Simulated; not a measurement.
## Collinear magnetic orders of CmBi

Wanted: the moments of CmBi and the energy of each order that was tried.

Method: PBEsol; plane-wave spin-polarised DFT, collinear, default PAW files, self-consistent single point.

Report form: the programs' logs are mostly left out.

In doubt: an open 5f shell, unless half filled, can sit in one of many states (steps 2, 3, 4), so energies may not be the lowest and differences between runs may mislead.

**1. The structure**

The structure is cubic, space group Fm-3m (No. 225). Conventional cell: a = 6.328 Å, b = 6.328 Å, c = 6.328 Å, α = 90.00°, β = 90.00°, γ = 90.00°. Nearest to Cm lie 6 Bi at 3.16 Å. Bi has 6 Cm at 3.16 Å nearest. Farther neighbours are not listed.

Coordinates:

```cif
data_structure
_symmetry_space_group_name_H-M 'Fm-3m'
_symmetry_Int_Tables_number 225
_cell_length_a 6.3280
_cell_length_b 6.3280
_cell_length_c 6.3280
_cell_angle_alpha 90.000
_cell_angle_beta 90.000
_cell_angle_gamma 90.000
_cell_volume 253.40
loop_
_atom_site_label
_atom_site_type_symbol
_atom_site_symmetry_multiplicity
_atom_site_Wyckoff_symbol
_atom_site_fract_x
_atom_site_fract_y
_atom_site_fract_z
_atom_site_occupancy
Cm1 Cm 4 b 0.50000 0.00000 0.00000 1
Bi1 Bi 4 a 0.00000 0.00000 0.00000 1
```

**2. Order 1, typed as ferro +**

The density is converged from the given moments; the state reached depends on that start.

All moments start parallel, the simplest order.

Input file input.yaml:

```yaml
crystal:
  lattice:
    - [0.0, 3.164, 3.164]
    - [3.164, 0.0, 3.164]
    - [3.164, 3.164, 0.0]
  atoms:
    - { symbol: Cm, position: [0.5, 0.5, 0.5], spin: 7.0 }
    - { symbol: Bi, position: [0.0, 0.0, 0.0] }
magnetization:
  spin_polarized: true
kpoints:
  mp_grid: { grid: [10, 10, 10] }
hamiltonian:
  xc: pbesol
scf:
  occupations: { method: fermi_dirac, width: 0.05 }
  lower_state_search: "off"
checkpoint:
  write: ground.run
  compress: false
  write_wavefunctions: false
  write_every: 100000
```

The run is started by

```
dft run input.yaml --threads 4 --pin off --max-ram 8192MiB --backend cpu --events-out ev --progress --plain --runs-dir out
```

Wall time 2.4 s (4 threads of Arm Neoverse V2, shared host); peak memory 0.41 GiB.

Site moment by atom:

```csv
atom,site moment (μB)
Cm1,6.77
Bi2,-0.06
```

The run ends ferromagnetic, with moments up to 6.77 μB.

**3. Run 2 (antiferro q=(0,1/2,1/2) +−)**

Wavevectors q are in fractions of the reciprocal vectors of the first cell as typed.

Now an order with opposed moments, at the same cutoff and smearing.

The cell is doubled to 4 atoms to hold this order.

input.yaml, the sections that differ from step 2:

```yaml
crystal:
  lattice:
    - [0.0, 3.164, 3.164]
    - [6.328, 0.0, 6.328]
    - [6.328, 3.164, 3.164]
  atoms:
    - { symbol: Cm, position: [0.5, 0.0, 0.5], spin: 7.0 }
    - { symbol: Cm, position: [0.5, 0.5, 0.5], spin: -7.0 }
    - { symbol: Bi, position: [0.0, 0.0, 0.0] }
    - { symbol: Bi, position: [0.0, 0.5, 0.0] }
kpoints:
  mp_grid: { grid: [10, 5, 10] }
# magnetization, hamiltonian, scf, checkpoint: as in step 2
```

Wall time 6.6 s (4 threads); peak memory 0.81 GiB; 25 s of CPU time.

Site moment by atom:

```csv
atom,site moment (μB)
Cm1,6.73
Cm2,-6.73
Bi3,0.03
Bi4,-0.03
```

The run ends antiferromagnetic, with moments up to 6.73 μB, 0.459 meV an atom above the first run in free energy.

**4. Start 3: antiferro q=(0,0,1/2) +−**

The cell is doubled to 4 atoms to hold this order.

This run holds the same structure in another cell (b 8.949 → 4.475 Å, c 7.750 → 8.949 Å, α 30.0 → 60.0°, β 54.7 → 60.0°).

input.yaml, the sections that differ from step 3:

```yaml
crystal:
  lattice:
    - [0.0, 3.164, 3.164]
    - [3.164, 0.0, 3.164]
    - [6.328, 6.328, 0.0]
  atoms:
    - { symbol: Cm, position: [0.5, 0.5, 0.25], spin: 7.0 }
    - { symbol: Cm, position: [0.5, 0.5, 0.75], spin: -7.0 }
    - { symbol: Bi, position: [0.0, 0.0, 0.0] }
    - { symbol: Bi, position: [0.0, 0.0, 0.5] }
kpoints:
  mp_grid: { grid: [10, 10, 5] }
# magnetization, hamiltonian, scf, checkpoint: as in step 3
```

It took 8 s on 4 threads; peak memory 0.76 GiB; 31 s of CPU time.

Site moment by atom:

```csv
atom,site moment (μB)
Cm1,6.75
Cm2,-6.75
Bi3,0.00
Bi4,0.00
```

The run ends antiferromagnetic, with moments up to 6.75 μB, 0.436 meV an atom above the first run in free energy.

**5. The states side by side**

Lowest of the starts tried; no proof of the ground state. Ranking, by row:

```csv
typed order,final state,order kept,energy over the lowest (meV an atom),energy (meV a magnetic atom),largest moment (μB),net moment (μB a cell),atoms
ferro +,ferromagnetic,yes,0,0,6.77,6.977,2
"antiferro q=(0,0,1/2) +-",antiferromagnetic,yes,0.436,0.871,6.754,0,4
"antiferro q=(0,1/2,1/2) +-",antiferromagnetic,yes,0.459,0.918,6.732,0,4
```

**6. Results**

| Quantity | Value |
| --- | --- |
| lowest state found | ferromagnetic (typed ferro +) |
| largest site moment in that state | 6.77 μB |
| net moment a cell in that state | 6.98 μB |
| next state | antiferromagnetic, 0.871 meV a magnetic atom higher |

Of the runs that finished, the ferromagnetic state from the start «ferro +» lies lowest, with moments up to 6.77 μB, 0.87 meV a magnetic atom below the next, an antiferromagnetic state. The two lowest states lie so close that the mesh, the functional or spin–orbit coupling could swap them. The moments on Cm change by no more than 1 % between the orders, so they keep their size. These are free energies at a smearing of 0.05 eV.

**Limits.** Only free energies at a smearing of 0.05 eV are compared; with states at the Fermi level the differences shift at zero width. Only the starts of this study were tried, which is no proof of the ground state: further patterns and wavevectors are not in the ranking. The cell is a database entry; whether it is the phase that this substance takes at low temperature was not checked, so the results belong to this structure alone. The program's own search for lower states was off in the run that this rests on. Open f shells have many stationary orbital fillings and no spin–orbit coupling acts here, so the state need not be the lowest and spin-only moments miss the orbital part.

[Logs and program files are shortened in this print: banners, set-up blocks, solver, clock and traceback lines can be left out without a mark of their own.]

[Logs are printed without paths, hosts, clocks, repeated set-up lines and the standing remarks that a program may print on its own settings, such as how far it seeks lower states.]

[Hosts, paths, dates, database ids (printed as entryN), source tags and the programs' standing remarks are cut or masked in the printed files.]

[Where a cell is said to come from a database of computed structures, the database is the Materials Project.]
